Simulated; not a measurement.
## Angle-resolved view of bilayer T-CdCl2

How far below the vacuum do the levels of bilayer T-CdCl2 lie, and where along the normal do they sit? Spin–orbit coupling is left out of the bands unless a step names it.

Calculated with an electronic-structure code; DFT, PBEsol, plane-wave PAW, default files, scalar-relativistic.

This is a report of a sequence of runs, with most program output left out.

## Step 1: The structure

The cell holds 6 atoms: 4 Cl and 2 Cd. Cell: a = 3.850 Å, b = 3.850 Å, c = 23.730 Å, α = 90.0°, β = 90.0°, γ = 120.0°. It derives from CdCl2. How the cell was made: sheets cut from a layered crystal; 2 sheets; fields of 0 to 0.4 V/Å follow. Regions: L1, 1 atom (1 Cl); L2, 1 atom (1 Cd); L3, 1 atom (1 Cl); rest, 3 atoms (2 Cl and 1 Cd). Vacuum lies along c.

## Step 2: Relaxation

The cut or typed positions aren't at rest, and spectra shift with geometry, so the relaxation comes first. A dispersion term is on, which sets the spacing of the sheets.

Input file input.yaml:

```yaml
crystal:
  lattice:
    - [3.85, 0.0, 0.0]
    - [-1.925, 3.334197805, 0.0]
    - [0.0, 0.0, 23.73]
  atoms:
    - { symbol: Cl, position: [0.0, 0.0, 0.683944374] }
    - { symbol: Cd, position: [0.333333333, 0.666666667, 0.622629583] }
    - { symbol: Cl, position: [0.666666667, 0.333333333, 0.561314791] }
    - { symbol: Cl, position: [0.333333333, 0.666666667, 0.438685209] }
    - { symbol: Cd, position: [0.666666667, 0.333333333, 0.377370417] }
    - { symbol: Cl, position: [0.0, 0.0, 0.316055626] }
kpoints:
  mp_grid: { grid: [6, 6, 1] }
scf:
  occupations: { method: fermi_dirac, width: 0.02 }
  n_extra_bands: 8
hamiltonian:
  xc: pbesol
  pseudopotentials: { kind: paw }
  dispersion: d3bj
output:
  forces: true
  write_potential: true
  volumetric_format: []
relax:
  f_tol: 0.03
  max_steps: 45
```

Command:

```bash
$ dft run input.yaml --threads 4 --pin off --max-ram 11264MiB --backend cpu --events-out ev --progress --plain --runs-dir out
```

It took 5.2 s on 4 threads of Arm Neoverse V1, shared host; peak memory 0.67 GiB; 19 s of CPU time.

Step by step:

| step | energy less that of the first step (eV) | largest force component (eV/Å) |
| --- | --- | --- |
| 1 | 0.0000 | 0.2996 |
| 2 | -0.0177 | 0.2682 |
| 3 | -0.0325 | 0.0696 |
| 4 | -0.0368 | 0.0142 |

Forces are held to the 12 operations that the run works with; a distortion that breaks them can't arise in this run.

The atoms that moved most (Å):

| atom | dx | dy | dz | length |
| --- | --- | --- | --- | --- |
| Cl1 | 0.000 | 0.000 | -0.197 | 0.197 |
| Cl6 | 0.000 | 0.000 | 0.197 | 0.197 |
| Cd5 | 0.000 | 0.000 | 0.149 | 0.149 |
| Cd2 | 0.000 | 0.000 | -0.149 | 0.149 |
| Cl3 | 0.000 | 0.000 | -0.083 | 0.083 |
| Cl4 | 0.000 | 0.000 | 0.083 | 0.083 |

Final coordinates:

```xyz
6
Lattice="3.8500 0.0000 0.0000 -1.9250 3.3342 0.0000 0.0000 0.0000 23.7300" Properties=species:S:1:pos:R:3
Cl    0.0000    0.0000   16.0325
Cd    0.0000    2.2228   14.6264
Cl    1.9250    1.1114   13.2371
Cl    0.0000    2.2228   10.4929
Cd    1.9250    1.1114    9.1036
Cl    0.0000    0.0000    7.6975
```

This step gave:

| Item | Value |
| --- | --- |
| free energy | -20618.8434 eV |
| Fermi energy | -0.2976 eV |
| symmetry operations | 12 |
| gap on the k-mesh | 3.693 eV |
| ionisation potential, upper face | 7.895 eV |
| upper vacuum level less the lowest empty level (Kohn–Sham affinity) | 4.202 eV |
| ionisation potential, lower face | 7.895 eV |

The relaxation ends 6.1 meV an atom lower, with a largest force component of 0.014 eV/Å.

## Step 3: Layer-resolved bands, DOS and potential

The main run: bands along the zone's path, each state's share in the top and middle regions, the DOS and the planar potential.

Input file input.yaml:

```yaml
crystal:
  lattice:
    - [3.8500000002, 0.0, 0.0]
    - [-1.9250000001, 3.3341978048, 0.0]
    - [0.0, 0.0, 23.73]
  atoms:
    - { symbol: Cl, position: [0.0, 0.0, 0.675623649] }
    - { symbol: Cd, position: [0.3333333333, 0.6666666667, 0.6163664424] }
    - { symbol: Cl, position: [0.6666666667, 0.3333333333, 0.5578218146] }
    - { symbol: Cl, position: [0.3333333333, 0.6666666667, 0.4421781854] }
    - { symbol: Cd, position: [0.6666666667, 0.3333333333, 0.3836335576] }
    - { symbol: Cl, position: [0.0, 0.0, 0.324376351] }
kpoints:
  mp_grid: { grid: [12, 12, 1] }
scf:
  occupations: { method: fermi_dirac, width: 0.02 }
  n_extra_bands: 10
hamiltonian:
  xc: pbesol
  pseudopotentials: { kind: paw }
output:
  forces: true
  write_potential: true
  volumetric_format: []
  dos:
    projected: true
    de: 0.05
    e_range: [-30, 12]
    method: { smearing: { sigma: 0.12, scheme: gaussian } }
  eigenstates:
    kpoints:
      - [0.33333333, 0.33333333, 0.0]
      - [0.31666667, 0.31666667, 0.0]
      - [0.3, 0.3, 0.0]
      - [0.28333333, 0.28333333, 0.0]
      - [0.26666667, 0.26666667, 0.0]
      - [0.25, 0.25, 0.0]
      # [... 40 more points ...]
      - [0.36666667, 0.26666667, 0.0]
      - [0.35, 0.3, 0.0]
    e_range: [-8.0, 6.0]
    unfold:
      supercell_matrix: [[1, 0, 0], [0, 1, 0], [0, 0, 1]]
      layers:
        axis: 3
        edges: [0.155814, 0.412906, 0.413006, 0.586994, 0.587094, 0.844186]
```

The job ended after 13 s (4 threads; peak memory 0.81 GiB; 49 s of CPU time).

This step gave:

```yaml
free_energy: -20617.8407 eV
fermi_energy: -0.2840 eV
gap_on_the_k_mesh: 3.691 eV
zero_of_energy: valence-band maximum
share_of_occupied_states_in_no_projected_shell: 0.0072 of the occupied states in the window
ionisation_potential_upper_face: 7.893 eV
ionisation_potential_lower_face: 7.893 eV
```

A(k,E), total over k along the path and E. Zero: valence-band maximum.

Ten even steps from '0' (0.05 eV⁻¹) to '9' (6.26 eV⁻¹), each cell a mean:
```
233334321000000011222211223332
000000123221111233222223221000
000000000122222200000000000000
000000000001221000000000000000
000000000000000000000000000000
000000000000000000000000000000
000000000000000000000000000000
000000000000000000000000000000
000000000000000000000000000000
000000000001110000000000000000
333333344578887655555555554433
766666789999999875544444455667
111345557998789998754333322111
334444575311111245566666654433
876666421000000012332222234678
444432111222222211123433334454
112233443222222234433344432211
443321100000000000012333333444
000000000000000000000000000000
000000000000000000000000000000
000000000000000000000000000000
333332211112221111233455554433
```
Columns: k along the path (Å⁻¹) from 0 to 2.57; rows upwards: E (eV) from -5.82 to 5.37.

A(k,E), top over k along the path and E. Zero: valence-band maximum.

Values in eV⁻¹, 12 rows by 16 columns, each cell a mean:
```
0.38 0.46 0.53 0.57 0.51 0.26 0.14 0.19 0.39 0.57 0.58 0.56 0.54 0.57 0.52 0.39
0.03 0.03 0.03 0.05 0.15 0.41 0.51 0.47 0.28 0.08 0.06 0.09 0.12 0.07 0.04 0.03
0.02 0.02 0.02 0.02 0.03 0.05 0.09 0.07 0.03 0.02 0.02 0.02 0.03 0.02 0.02 0.02
0.02 0.02 0.02 0.02 0.03 0.03 0.04 0.04 0.03 0.03 0.03 0.03 0.03 0.03 0.02 0.02
0.04 0.04 0.05 0.05 0.06 0.07 0.07 0.07 0.06 0.05 0.05 0.05 0.05 0.05 0.05 0.04
0.40 0.44 0.44 0.45 0.55 0.78 1.02 0.91 0.69 0.64 0.65 0.67 0.68 0.60 0.49 0.41
0.85 0.87 1.10 1.32 1.55 1.77 1.62 1.71 1.69 1.33 0.96 0.81 0.75 0.81 0.82 0.85
0.92 0.97 0.98 1.07 0.82 0.34 0.24 0.27 0.53 0.90 0.98 0.92 0.94 0.97 1.00 0.93
0.94 0.83 0.62 0.44 0.53 0.56 0.57 0.57 0.55 0.50 0.59 0.67 0.64 0.67 0.77 0.92
0.58 0.58 0.53 0.37 0.18 0.12 0.11 0.12 0.14 0.27 0.47 0.59 0.64 0.62 0.59 0.58
0.12 0.11 0.10 0.07 0.06 0.06 0.06 0.06 0.06 0.07 0.09 0.11 0.12 0.12 0.12 0.12
0.67 0.68 0.58 0.39 0.37 0.39 0.40 0.39 0.38 0.39 0.60 0.87 1.05 0.99 0.80 0.68
```
Columns: k along the path (Å⁻¹) from 0 to 2.57; rows upwards: E (eV) from -5.82 to 5.37.

A(k,E), middle over k along the path and E. Zero: valence-band maximum.

Ten even steps from '0' (0.02 eV⁻¹) to '9' (2.75 eV⁻¹), each cell a mean:
```
222223220000000001221111112222
000000012210001122111222210000
000000000111111100000000000000
000000000001110000000000000000
000000000000000000000000000000
000000000000000000000000000000
000000000000000000000000000000
000000000000000000000000000000
000000000000000000000000000000
000000000000100000000000000000
233333344567776655555555544332
655555678889998765443333345556
111345446898789987643333222111
234433466311111345556666654332
765555531000000012332122234567
444332111222222211123322233444
111223333222122223332333332111
333221000000000000012233333333
000000000000000000000000000000
000000000000000000000000000000
000000000000000000000000000000
000000000000000000000000000000
```
Columns: k along the path (Å⁻¹) from 0 to 2.57; rows upwards: E (eV) from -5.82 to 5.37.

Peaks of A(k,E) at the labelled points: for each region the eleven nearest the zero at most, each over 6 % of that point's highest, and the highest may be left out; weight and spread sum the levels within three half widths or 0.3 eV, so near peaks share levels. Peaks of the spectral function, the first 40 of 59 rows:

| point | weight on | E (eV) | A (1/eV) | weight near the peak | rms spread of levels (eV) |
| --- | --- | --- | --- | --- | --- |
| K | total | -3.48 | 4.46 | 2 | 0 |
| K | total | -2.26 | 7.385 | 4 | 0.088 |
| K | total | -1.8 | 5.368 | 3 | 0.144 |
| K | total | -0.32 | 7.01 | 4 | 0.082 |
| K | total | 5.4 | 4.241 | 2 | 0 |
| K | top | -3.48 | 1.322 | 0.589 | 0 |
| K | top | -2.26 | 2.314 | 1.214 | 0.082 |
| K | top | -1.8 | 1.648 | 0.892 | 0.141 |
| K | top | -0.34 | 2.088 | 1.221 | 0.086 |
| K | top | 5.4 | 1.449 | 0.683 | 0 |
| K | middle | -3.48 | 1.813 | 0.821 | 0 |
| K | middle | -2.28 | 2.756 | 1.571 | 0.097 |
| K | middle | -1.8 | 2.071 | 1.216 | 0.147 |
| K | middle | -0.32 | 2.844 | 1.556 | 0.074 |
| K | middle | 5.4 | 1.341 | 0.632 | 0 |
| Γ | total | -2.88 | 2.546 | 2 | 0.18 |
| Γ | total | -2.54 | 2.579 | 2 | 0.18 |
| Γ | total | -0.72 | 8.654 | 6 | 0.202 |
| Γ | total | -0.1 | 9.054 | 5 | 0.107 |
| Γ | total | 3.68 | 2.279 | 1 | 0 |
| Γ | total | 4.34 | 2.29 | 1 | 0 |
| Γ | top | -2.88 | 0.768 | 0.654 | 0.179 |
| Γ | top | -2.54 | 0.907 | 0.654 | 0.179 |
| Γ | top | -0.7 | 2.222 | 1.606 | 0.215 |
| Γ | top | -0.1 | 2.8 | 1.541 | 0.103 |
| Γ | top | 3.68 | 0.743 | 0.325 | 0 |
| Γ | top | 4.34 | 0.798 | 0.351 | 0 |
| Γ | middle | -2.9 | 1.011 | 0.69 | 0.176 |
| Γ | middle | -2.56 | 0.765 | 0.69 | 0.176 |
| Γ | middle | -0.74 | 4.233 | 2.785 | 0.186 |
| Γ | middle | -0.1 | 3.451 | 1.917 | 0.113 |
| Γ | middle | 3.68 | 0.789 | 0.349 | 0 |
| Γ | middle | 4.34 | 0.688 | 0.296 | 0 |
| M | total | -3.5 | 3.189 | 2 | 0.109 |
| M | total | -3.34 | 3.335 | 3 | 0.252 |
| M | total | -2.9 | 3.25 | 3 | 0.263 |
| M | total | -2.7 | 3.116 | 2 | 0.123 |
| M | total | -1.54 | 5.321 | 4 | 0.195 |
| M | total | -1.2 | 3.315 | 3 | 0.164 |
| M | total | -0.06 | 5.46 | 4 | 0.169 |

The DOS has structure finer than the step of the table below, so its rows give means over 1 eV, whole bins alone (the curve runs from -15.6 to 8.61 eV). Peaks (eV: height): total -13.1: 20.8, -6.0: 38.7, -0.1: 13.9, 5.1: 6.37; Cl 3p -6.4: 1.87, -1.5: 8.00, -0.1: 13.0, 5.1: 1.87; Cd 4d -6.0: 37.3; Cl 3s -13.1: 20.0; Cd 5s -13.5: 0.528, -3.4: 1.69, 5.1: 3.81.

* holds the states left over by the projection beside any projected weight of its own. Table of DOS by E, zero at the valence-band maximum; means over each step; values in states/eV/cell:

| E (eV) | total | Cl 3p | Cd 4d | Cl 3s | Cd 5s | Cd 5p* |
| --- | --- | --- | --- | --- | --- | --- |
| -15 | 0 | 0 | 0 | 0 | 0 | 0 |
| -14 | 0.859 | 0.00583 | 0.00217 | 0.725 | 0.125 | 1.7e-4 |
| -13 | 7.14 | 0.0330 | 0.152 | 6.78 | 0.165 | 0.00190 |
| -12 | 0 | 0 | 0 | 0 | 0 | 0 |
| -11 | 0 | 0 | 0 | 0 | 0 | 0 |
| -10 | 0 | 0 | 0 | 0 | 0 | 0 |
| -9 | 0 | 0 | 0 | 0 | 0 | 0 |
| -8 | 0 | 0 | 0 | 0 | 0 | 0 |
| -7 | 0.942 | 0.0745 | 0.863 | 0.00228 | 4.9e-4 | 0.00167 |
| -6 | 19.1 | 0.805 | 18.1 | 0.145 | 0.0285 | 0.0208 |
| -5 | 9.8e-5 | 0 | 9.3e-5 | 0 | 0 | 0 |
| -4 | 0.523 | 0.347 | 0.0240 | 0.00626 | 0.143 | 0.00243 |
| -3 | 4.59 | 3.38 | 0.164 | 0.142 | 0.855 | 0.0581 |
| -2 | 5.42 | 5.08 | 0.137 | 0.0187 | 0.0206 | 0.159 |
| -1 | 6.57 | 6.27 | 0.159 | 0.0132 | 0.0127 | 0.115 |
| 0 | 6.89 | 6.43 | 0.419 | 0.00381 | 0.00333 | 0.0328 |
| 1 | 0 | 0 | 0 | 0 | 0 | 0 |
| 2 | 0 | 0 | 0 | 0 | 0 | 0 |
| 3 | 4.0e-4 | 8.0e-5 | 0 | 5.6e-5 | 2.6e-4 | 5.9e-6 |
| 4 | 0.315 | 0.0792 | 3.9e-4 | 0.0338 | 0.195 | 0.00643 |
| 5 | 3.63 | 1.06 | 0.00252 | 0.109 | 2.18 | 0.278 |
| 6 | 0.254 | 0.0175 | 5.1e-5 | 6.7e-4 | 0.0331 | 0.203 |
| 7 | 2.34 | 0.0393 | 3.8e-4 | 0.00601 | 0.0354 | 2.26 |
| 8 | 3.50 | 0.0583 | 6.9e-4 | 0.00376 | 0.0252 | 3.41 |

Sums over each group's atoms; a table of it gives point samples, which can step over narrow peaks. DOS of the group against E, zero at the valence-band maximum; 7 of 10 lines; values in states/eV:

| E (eV) | other layers: Cl 3p | layer 2: Cd 4d | other layers: Cd 4d | layer 1: Cl 3p | layer 3: Cl 3p | other layers: Cl 3s | layer 1: Cl 3s |
| --- | --- | --- | --- | --- | --- | --- | --- |
| -15 | 0 | 0 | 0 | 0 | 0 | 0 | 0 |
| -14 | 1.7e-4 | 4.1e-5 | 4.1e-5 | 1.2e-4 | 4.3e-5 | 0.0334 | 0.0101 |
| -13 | 0.0192 | 0.135 | 0.135 | 0.00927 | 0.00991 | 5.19 | 3.14 |
| -12 | 0 | 0 | 0 | 0 | 0 | 0 | 0 |
| -11 | 0 | 0 | 0 | 0 | 0 | 0 | 0 |
| -10 | 0 | 0 | 0 | 0 | 0 | 0 | 0 |
| -9 | 0 | 0 | 0 | 0 | 0 | 0 | 0 |
| -8 | 0 | 0 | 0 | 0 | 0 | 0 | 0 |
| -7 | 0 | 2.2e-5 | 2.2e-5 | 0 | 0 | 0 | 0 |
| -6 | 0.406 | 14.7 | 14.7 | 0.199 | 0.207 | 0.139 | 0.0689 |
| -5 | 0 | 0 | 0 | 0 | 0 | 0 | 0 |
| -4 | 3.8e-5 | 0 | 0 | 1.4e-5 | 2.4e-5 | 0 | 0 |
| -3 | 1.56 | 0.0818 | 0.0818 | 0.727 | 0.829 | 0.107 | 0.0553 |
| -2 | 2.27 | 0.0728 | 0.0728 | 1.10 | 1.17 | 0.00816 | 0.00321 |
| -1 | 2.81 | 0.0467 | 0.0467 | 1.44 | 1.38 | 0.00610 | 0.00216 |
| 0 | 3.92 | 0.253 | 0.253 | 1.77 | 2.15 | 0.00152 | 9.3e-4 |
| 1 | 0 | 0 | 0 | 0 | 0 | 0 | 0 |
| 2 | 0 | 0 | 0 | 0 | 0 | 0 | 0 |
| 3 | 0 | 0 | 0 | 0 | 0 | 0 | 0 |
| 4 | 0.0223 | 1.2e-4 | 1.2e-4 | 0.0134 | 0.00893 | 0.0124 | 0.00549 |
| 5 | 0.829 | 0.00213 | 0.00213 | 0.414 | 0.415 | 0.0907 | 0.0457 |
| 6 | 2.5e-4 | 0 | 0 | 7.0e-5 | 1.8e-4 | 1.7e-4 | 4.8e-5 |
| 7 | 0.0201 | 2.0e-4 | 2.0e-4 | 0.0117 | 0.00843 | 0.00369 | 0.00172 |
| 8 | 0.0295 | 2.8e-4 | 2.8e-4 | 0.0159 | 0.0136 | 0.00156 | 7.4e-4 |

This run's widths, added to any smearing of the DOS itself: Gaussian 0.3 eV, Lorentzian 0.05 eV. Table of intensity by binding energy, zero at the valence-band maximum; values in % of the maximum within 13 eV:

| binding energy (eV) | 21.2 eV | 150 eV | 900 eV | 1486.7 eV | 9251.7 eV |
| --- | --- | --- | --- | --- | --- |
| -1 | 0.545 | 0.549 | 0.0596 | 0.0522 | 0.0515 |
| 0 | 69.7 | 69.4 | 6.55 | 5.56 | 4.52 |
| 1 | 52.2 | 52.3 | 4.04 | 3.31 | 2.83 |
| 2 | 41.6 | 41.7 | 3.46 | 2.88 | 2.71 |
| 3 | 27.7 | 30.5 | 3.16 | 3.02 | 10.7 |
| 4 | 0.908 | 0.963 | 0.212 | 0.207 | 0.428 |
| 5 | 0.395 | 0.396 | 0.474 | 0.473 | 0.484 |
| 6 | 43.6 | 41.1 | 91.4 | 91.5 | 87.9 |
| 7 | 0.668 | 0.643 | 1.11 | 1.11 | 1.08 |
| 8 | 0.125 | 0.141 | 0.172 | 0.172 | 0.188 |
| 9 | 0.0633 | 0.0932 | 0.0756 | 0.0767 | 0.107 |
| 10 | 0.0407 | 0.0946 | 0.0487 | 0.0511 | 0.105 |
| 11 | 0.0292 | 0.147 | 0.0467 | 0.0523 | 0.170 |
| 12 | - | 0.453 | 0.0987 | 0.120 | 0.547 |
| 13 | - | 93.7 | 17.7 | 22.2 | 113 |
| 14 | - | 2.64 | 0.511 | 0.648 | 3.55 |
| 15 | - | 0.192 | 0.0418 | 0.0507 | 0.234 |

Maxima picked by a test of local sharpness, so broad peaks and shoulders can be missing; peaks within 0.45 eV of a curve's cut are left out. Valence peaks, by row:

| photon energy (eV) | binding energy (eV) | height (% of the maximum within 13 eV) | main shell | its share (%) |
| --- | --- | --- | --- | --- |
| 21.2 | 6.117 | 49.78 | Cd 4d | 79.81 |
| 21.2 | 3.317 | 31.16 | Cl 3p | 98.83 |
| 21.2 | 2.417 | 35.75 | Cl 3p | 99.26 |
| 21.2 | 1.517 | 63.46 | Cl 3p | 99.54 |
| 21.2 | 0.2171 | 100 | Cl 3p | 98.95 |
| 150 | 13.12 | 118.9 | Cl 3s | 99.02 |
| 150 | 6.117 | 46.72 | Cd 4d | 73.75 |
| 150 | 3.317 | 34.06 | Cl 3p | 90.03 |
| 150 | 2.417 | 36.02 | Cl 3p | 98.33 |
| 150 | 1.517 | 63.67 | Cl 3p | 99.35 |
| 150 | 0.2171 | 100 | Cl 3p | 99.03 |
| 900 | 13.12 | 22.6 | Cl 3s | 94.61 |
| 900 | 6.117 | 100 | Cd 4d | 98.88 |
| 900 | 1.517 | 4.933 | Cl 3p | 88.92 |
| 900 | 0.2171 | 9.431 | Cl 3p | 72.88 |
| 1487 | 13.12 | 28.38 | Cl 3s | 95.6 |
| 1487 | 6.117 | 100 | Cd 4d | 98.91 |
| 1487 | 1.517 | 4.044 | Cl 3p | 85.85 |
| 1487 | 0.2171 | 8.006 | Cl 3p | 67.95 |
| 9252 | 13.12 | 145.1 | Cl 3s | 98.21 |
| 9252 | 6.117 | 95.82 | Cd 4d | 96.37 |
| 9252 | 3.317 | 14.77 | Cd 5s | 76.06 |
| 9252 | 0.2171 | 6.546 | Cl 3p | 60.76 |

The planar mean, electrostatic potential oscillates, so the rows of the table below give means over windows of 1 Å about each position, cut where the curve ends. Its maxima inside the range that stand out by 2 % of the span (Å: eV): 8.5: -1.41, 9.8: -1.65, 11.9: 7.18, 13.9: -1.65, 15.3: -1.41. Its minima: 7.9: -2.91, 9.0: -2.93, 10.4: -3.05, 13.3: -3.05, 14.7: -2.93, 15.9: -2.91.

From the valence-band maximum. Planar mean, electrostatic potential against z; means over each step:

| z (Å) | planar mean, electrostatic potential (eV) |
| --- | --- |
| 0 | 7.89 |
| 1 | 7.89 |
| 2 | 7.89 |
| 3 | 7.89 |
| 4 | 7.89 |
| 5 | 7.89 |
| 6 | 7.71 |
| 7 | 3.59 |
| 8 | -2.22 |
| 9 | -2.39 |
| 10 | -2.28 |
| 11 | 1.76 |
| 12 | 6.59 |
| 13 | -0.563 |
| 14 | -2.15 |
| 15 | -2.16 |
| 16 | -1.88 |
| 17 | 5.70 |
| 18 | 7.82 |
| 19 | 7.89 |
| 20 | 7.89 |
| 21 | 7.89 |
| 22 | 7.89 |
| 23 | 7.89 |

The intensity has structure finer than the step of the table below, so its rows give means over 1 eV, whole bins alone (the curve runs from -15.6 to 1.41 eV). Peaks (eV: height): Cl K-beta -0.4: 99.6; Cl K-beta, E along x -0.4: 89.1; Cl K-beta, E along y -0.4: 89.1; Cl K-beta, E along z -0.3: 121; Cl L2,3 -13.1: 97.6.

Shapes are the site's partial DOS without matrix elements, which overweights lines from ligand s bands. Intensity against emission energy less the core level's binding energy, zero at the valence-band maximum; means over each step; values in % of the unpolarised maximum:

| emission energy less the core level's binding energy (eV) | Cl K-beta | Cl K-beta, E along x | Cl K-beta, E along y | Cl K-beta, E along z | Cl L2,3 |
| --- | --- | --- | --- | --- | --- |
| -15 | 0.219 | 0.207 | 0.207 | 0.244 | 0.314 |
| -14 | 0.379 | 0.289 | 0.289 | 0.560 | 8.74 |
| -13 | 0.585 | 0.391 | 0.391 | 0.973 | 51.8 |
| -12 | 0.386 | 0.361 | 0.361 | 0.434 | 0.912 |
| -11 | 0.439 | 0.440 | 0.440 | 0.438 | 0.198 |
| -10 | 0.565 | 0.576 | 0.576 | 0.542 | 0.0900 |
| -9 | 0.787 | 0.814 | 0.814 | 0.735 | 0.0531 |
| -8 | 1.30 | 1.38 | 1.38 | 1.15 | 0.0387 |
| -7 | 4.40 | 4.97 | 4.97 | 3.26 | 0.107 |
| -6 | 8.91 | 9.34 | 9.34 | 8.04 | 1.12 |
| -5 | 4.75 | 4.96 | 4.96 | 4.32 | 0.0450 |
| -4 | 14.7 | 16.5 | 16.5 | 11.1 | 0.126 |
| -3 | 43.8 | 44.5 | 44.5 | 42.3 | 1.08 |
| -2 | 68.2 | 72.9 | 72.9 | 58.7 | 0.198 |
| -1 | 86.8 | 85.6 | 85.6 | 89.2 | 0.118 |
| 0 | 71.9 | 64.0 | 64.0 | 87.7 | 0.0400 |

Shapes are the site's partial DOS without matrix elements, which overweights lines from ligand s bands. Emission peaks, by row:

| line | energy (eV) | height (%) |
| --- | --- | --- |
| Cl K-beta | -6.267 | 11.5 |
| Cl K-beta | -1.317 | 84.92 |
| Cl K-beta | -0.3171 | 100 |
| Cl K-beta, E along x | -6.317 | 12.47 |
| Cl K-beta, E along x | -1.417 | 89.04 |
| Cl K-beta, E along x | -0.3171 | 89.45 |
| Cl K-beta, E along y | -6.317 | 12.47 |
| Cl K-beta, E along y | -1.417 | 89.04 |
| Cl K-beta, E along y | -0.3171 | 89.45 |
| Cl K-beta, E along z | -6.167 | 10.03 |
| Cl K-beta, E along z | -0.3171 | 121.1 |
| Cl L2,3 | -13.12 | 100 |

The spectra weight each projected shell by its atomic cross section (Dirac–Hartree–Slater) and angular factor, for linear light with the analyser at 30° from the polarisation. Broadening, on top of any smearing of the DOS itself: a Gaussian of 0.3 eV and a Lorentzian of 0.05 eV plus 0 times the binding energy (full widths), Fermi edge at 77 K. Each atom is damped by exp[−depth/(λ cos θ)], θ = 0° from the normal, λ from the universal curve. Curves are cut 10 eV under the photon energy, above any shell that the free atom's threshold puts out of reach, or at the lower edge of the window: 11.2 eV at 21.2 eV, 15.6 eV at 150 eV, 15.6 eV at 900 eV, 15.6 eV at 1486.7 eV and 15.6 eV at 9251.7 eV. A star in tables and legends marks shells that hold the states left over by the projection (0.7 % of the filled ones), a stand-in for orbitals that the files don't project on. Dipole terms alone, which is rough above 3 keV; no background, satellites or final-state effects.

Share of each shell in the spectrum's area (%), by photon energy:

| shell | 21.2 eV | 150 eV | 900 eV | 1486.7 eV | 9251.7 eV |
| --- | --- | --- | --- | --- | --- |
| Cl 3s | 0.0 | 23.8 | 13.4 | 16.8 | 50.6 |
| Cl 3p | 87.8 | 67.5 | 14.4 | 11.3 | 4.7 |
| Cd 5s | 0.0 | 0.6 | 0.6 | 0.8 | 6.5 |
| Cd 4d | 12.1 | 8.1 | 71.6 | 70.9 | 37.9 |

(Continued in part 2 of 2.)

[Logs are printed without paths, hosts, clocks, repeated set-up lines and the standing remarks that a program may print on its own settings, such as how far it seeks lower states.]

[Hosts, paths, dates, database ids (printed as entryN), source tags and the programs' standing remarks are cut or masked in the printed files.]

[Maps of the electrostatic potential energy from the program leave out the sawtooth potential of an applied field or a dipole correction, so their vacuum need not be flat; work functions include it.]
